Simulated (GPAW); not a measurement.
# GaN: plasmons and their dispersion

Aim: the loss function of GaN against energy and momentum transfer, as electron energy-loss or inelastic X-ray scattering sees it.

Method: DFT, LDA, plane-wave PAW (GPAW data sets), scalar-relativistic, RPA, finite momentum transfer, in GPAW 26.7.0.

## 1. The structure

It takes space group F-43m (No. 216, cubic). Conventional cell: a = 4.507 Å, b = 4.507 Å, c = 4.507 Å, α = 90.00°, β = 90.00°, γ = 90.00°. Nearest to Ga lie 4 N at 1.95 Å. N has 4 Ga at 1.95 Å nearest. Farther neighbours and most contacts between anions are not listed.

## 2. Ground state

First the ground state: is it a metal or has it a gap?

This step: DFT, LDA, plane-wave PAW (GPAW data sets), scalar-relativistic, ground state (GPAW 26.7.0).

gs.py reads:

```python
from ase import Atoms
from ase.dft.bandgap import bandgap
from gpaw import GPAW, PW, FermiDirac

atoms = Atoms(['Ga', 'N'],
              cell=[[0.000000000000, 2.253500607500, 2.253500607500],
                    [2.253500607500, 0.000000000000, 2.253500607500],
                    [2.253500607500, 2.253500607500, 0.000000000000]],
              scaled_positions=[[0.000000000000, 0.000000000000, 0.000000000000],
                                [0.250000000000, 0.250000000000, 0.250000000000]],
              pbc=[True, True, True])
atoms.calc = GPAW(mode=PW(400), xc='LDA', kpts={'size': (9, 9, 9), 'gamma': True},
                  occupations=FermiDirac(0.05), maxiter=150, txt='gs.txt')
print('energy (eV)', atoms.get_potential_energy())
print('Fermi level (eV)', atoms.calc.get_fermi_level())
print('valence electrons', atoms.calc.get_number_of_electrons())
print('gap (eV)', bandgap(atoms.calc, output=None)[0])
print('direct gap (eV)', bandgap(atoms.calc, direct=True, output=None)[0])
atoms.calc.write('gs.gpw')
```

Run with:

```sh
$ OMP_NUM_THREADS=1 python gs.py
```

Numbers of over 12 decimals in the logs are rounded to 6 here.

Output:

```text
__  _  _
 | _ |_)|_||  |
 |__||  | ||/\| - 26.7.0

Versions:
  Python: 3.12.14
  ASE:    3.29.0
  Numpy:  2.5.5
  Scipy:  1.18.1
  Libxc:  7.0.0

Input parameters:
  mode=PW(ecut=400.0),
  kpts=MonkhorstPack(size=(9, 9, 9), gamma=True),
  maxiter=150,
  occupations=Occupations(name='fermi-dirac', width=0.05, fixmagmom=False),
  xc=XC(name='LDA')

Diagonalizing LCAO Hamiltonian
Converting LCAO to pw mode

           N
[...]
|          1 |         6.197 |     2.000 |
|          2 |         6.197 |     2.000 |
[...]
|          6 |        16.273 |     0.000 |
|          7 |        16.273 |     0.000 |

Gap: 1.492 eV
Transition (v -> c):
  (s=0, k=0, n=3, [0.00, 0.00, 0.00]) -> (s=0, k=0, n=4, [0.00, 0.00, 0.00])
No difference between direct/indirect transitions

--- standard output ---
energy (eV) -11.891779
Fermi level (eV) 6.982824
valence electrons 8.0
gap (eV) 1.491982
direct gap (eV) 1.491982
[key lines of the parts left out:]
Converged in 8 steps
Free energy:     -11.891779
dipole moment: (-12.728157, -12.728157, -12.728157)  # |e|*Ang
```

Wall time 3.4 s (1 thread of Arm Neoverse V1, shared host); peak memory 0.12 GiB.

Read-outs, printed or worked out from the files:

| Property | Result |
| --- | --- |
| energy | -11.89 eV |
| Fermi energy | 6.983 eV |
| gap on the k-mesh | 1.492 eV |
| direct gap on the mesh | 1.492 eV |
| electrons | 8 |

There is a gap, 1.49 eV on this mesh (points off the mesh can give less).

## 3. Bands for the response

The response needs many more empty bands than the density does.

This step: DFT, LDA, plane-wave PAW (GPAW data sets), scalar-relativistic, bands at fixed density (GPAW 26.7.0).

nscf.py reads:

```python
from ase.dft.bandgap import bandgap
from gpaw import GPAW, FermiDirac

calc = GPAW('gs.gpw').fixed_density(kpts={'size': (16, 16, 16), 'gamma': True}, nbands=24, convergence={'bands': 18},
                                    occupations=FermiDirac(0.001), txt='nscf.txt')
print('gap (eV)', bandgap(calc, output=None)[0])
print('direct gap (eV)', bandgap(calc, direct=True, output=None)[0])
print('top band over the Fermi level (eV)', min(calc.get_eigenvalues(kpt=k)[17] for k in range(len(calc.get_ibz_k_points()))) - calc.get_fermi_level())
calc.write('full.gpw', mode='all')
```

Run with:

```sh
$ OMP_NUM_THREADS=1 python nscf.py
```

Output:

```text
Diagonalizing LCAO Hamiltonian
Converting LCAO to pw mode
convergence criteria:
- Maximum integral of absolute [eigenst]ate change: 4e-08 eV^2 / valence electron
maximum number of iterations: 150

SCF iterations
|iter     |      energy | eigst |  dens |
|iter:   1||             | +3.00 |       |
|iter:   2||             | +1.01 |       |
|iter:   3||             | -1.74 |       |
|iter:   4||             | -3.74 |       |
|iter:   5||             | -6.15 |       |
|iter:   6||             | -7.35 |       |
|iter:   7||             | -8.31c|       |
SCF steps: 7
  __  _  _
 | _ |_)|_||  |
 |__||  | ||/\| - 26.7.0

Versions:
  Python: 3.12.14
  ASE:    3.29.0
  Numpy:  2.5.5
  Scipy:  1.18.1
  Libxc:  7.0.0

Input parameters:
  mode=PW(ecut=400.0),
  convergence={'bands': 18},
  gpts=array([15, 15, 15]),
  kpts=MonkhorstPack(size=(16, 16, 16), gamma=True),
  maxiter=150,
  nbands=24,
  occupations=Occupations(name='fermi-dirac', width=0.001, fixmagmom=False),
  parallel={},
  xc=XC(name='LDA')

--- standard output ---
gap (eV) 1.491982
direct gap (eV) 1.491982
top band over the Fermi level (eV) 28.048879
```

Run time: 19 s. Hardware: 1 thread; peak memory 0.16 GiB.

## 4. Loss at finite momentum

The inverse dielectric function at finite momentum is what electrons and inelastic X-rays measure.

This step: DFT, LDA, plane-wave PAW (GPAW data sets), scalar-relativistic, RPA, finite momentum transfer (GPAW 26.7.0).

eels.py reads:

```python
import numpy as np
from gpaw.response.df import DielectricFunction

df = DielectricFunction('full.gpw', frequencies={'type': 'nonlinear', 'domega0': 0.03, 'omega2': 8},
                        ecut=50,
                        eta=0.1,
                        nbands=18,
                        txt='df.txt')
for i, q_c in enumerate([[0.0625000000, 0.0625000000, 0.0000000000], [0.1250000000, 0.1250000000, 0.0000000000], [0.1875000000, 0.1875000000, 0.0000000000], [0.3750000000, 0.3750000000, 0.0000000000], [0.5000000000, 0.5000000000, 0.0000000000]]):
    df.get_eels_spectrum(xc='RPA', q_c=np.array(q_c), filename=f'eels_{i}.csv')
```

Run with:

```sh
$ OMP_NUM_THREADS=1 python eels.py
```

Output:

```text
Using integrator: PointIntegrator
NonLinearFrequencyDescriptor(from 0.000 to 49.462 eV, 464 points)
Nonperiodic BCs:  [False False False]
Using integrator: PointIntegrator
NonLinearFrequencyDescriptor(from 0.000 to 49.462 eV, 464 points)
Nonperiodic BCs:  [False False False]

Calculating chi0 body with:
    Ground state adapter containing:
    Number of spins: 1
    Number of kpoints: 4096
    Number of irreducible kpoints: 145
    Number of completely occupied states: 4
    Number of partially occupied states: 4

    Linear response parametrization:
    q_c: [0.0625, 0.0625, 0.0]
    Number of frequency points: 464
    Planewave cutoff: 50.0
    Number of bands: 18
    Number of planewaves: 15
    Broadening (eta): 0.1

Integrating chi0 body.

Symmetries of q_c:
    Direct symmetries (Uq -> q): 4
    Indirect symmetries (TUq -> q): 4
In total 8 allowed symmetries.

648 groups of equivalent kpoints. 84.1796875% reduction.

Integral kind: spectral function
```

It took 20 s on 1 thread; peak memory 0.21 GiB.

This step gave:

```
centre of weight of the strongest loss peak in the window : 21.22 eV
```

The loss function −Im 1/ε(q,E) has structure finer than the step of the table below, so its rows give means over 1 eV, whole bins alone (the curve runs from 0 to 28.0 eV). Peaks (eV: height): q = 0.17 Å⁻¹ 20.4: 2.89, 21.3: 3.26; q = 0.35 Å⁻¹ 19.6: 2.22, 21.5: 2.87; q = 0.52 Å⁻¹ 19.6: 1.83, 22.4: 2.64; q = 1.05 Å⁻¹ 18.5: 1.26, 22.3: 1.27, 25.9: 1.56; q = 1.39 Å⁻¹ 15.2: 0.619, 22.2: 0.790, 26.8: 1.22.

The momentum lies along (0.00, 0.00, 1.00); shown as far as the bands summed reach, 28 eV. Loss function −Im 1/ε(q,E) against energy loss; means over each step:

```csv
energy loss (eV),q = 0.17 Å⁻¹,q = 0.35 Å⁻¹,q = 0.52 Å⁻¹,q = 1.05 Å⁻¹,q = 1.39 Å⁻¹
1,0.00139,9.6e-4,7.1e-4,4.1e-4,3.1e-4
2,0.0172,0.00670,0.00200,8.7e-4,6.6e-4
3,0.0368,0.0282,0.0152,0.00162,0.00150
4,0.0465,0.0423,0.0330,0.00531,0.00534
5,0.0507,0.0493,0.0449,0.0195,0.0105
6,0.0733,0.0645,0.0524,0.0360,0.0217
7,0.114,0.114,0.103,0.0739,0.0436
8,0.193,0.178,0.168,0.0899,0.0616
9,0.167,0.169,0.155,0.118,0.0883
10,0.212,0.200,0.176,0.114,0.0949
11,0.197,0.193,0.180,0.123,0.104
12,0.183,0.185,0.186,0.177,0.149
13,0.225,0.231,0.237,0.223,0.192
14,0.281,0.274,0.280,0.320,0.298
15,0.402,0.433,0.461,0.559,0.512
16,0.580,0.626,0.668,0.640,0.426
17,0.820,0.881,0.876,0.608,0.491
18,1.11,1.13,1.23,1.02,0.653
19,1.75,1.74,1.64,1.09,0.692
20,2.47,2.03,1.58,0.938,0.662
21,2.76,2.32,1.72,0.903,0.670
22,2.77,2.63,2.34,1.12,0.728
23,1.99,2.04,1.97,0.917,0.653
24,1.66,1.68,1.65,1.01,0.572
25,1.44,1.45,1.49,1.21,0.714
26,1.01,1.14,1.31,1.46,0.975
27,0.757,0.844,0.980,1.23,1.14
```

## 5. Results

- centre of weight of the strongest loss peak in the window (loss at finite momentum, q = 0.17 per Å): 21.2 eV

In words: At q = 0.17 Å⁻¹ the loss function has distinct maxima near 19.7 eV, 20.4 eV, 21.4 eV and 21.9 eV. Loss at finite momentum: the centre of weight of the main loss peak, taken over the points above half height, moves from 21.2 eV at q = 0.17 Å⁻¹ to 22.0 eV at 0.52 Å⁻¹. Heights and fine structure depend on the k-mesh and the broadening typed. The window ends at 28 eV, and stronger loss can lie above it. Excitons are missing, and the LDA gap sets the onset of loss too low as a rule.

[Machine, clock and banner lines and Python warnings are left out of the logs.]

[Logs are printed without paths, hosts, clocks, repeated set-up lines and the standing remarks that a program may print on its own settings, such as how far it seeks lower states.]

[Hosts, paths, dates, database ids (printed as entryN), source tags and the programs' standing remarks are cut or masked in the printed files.]
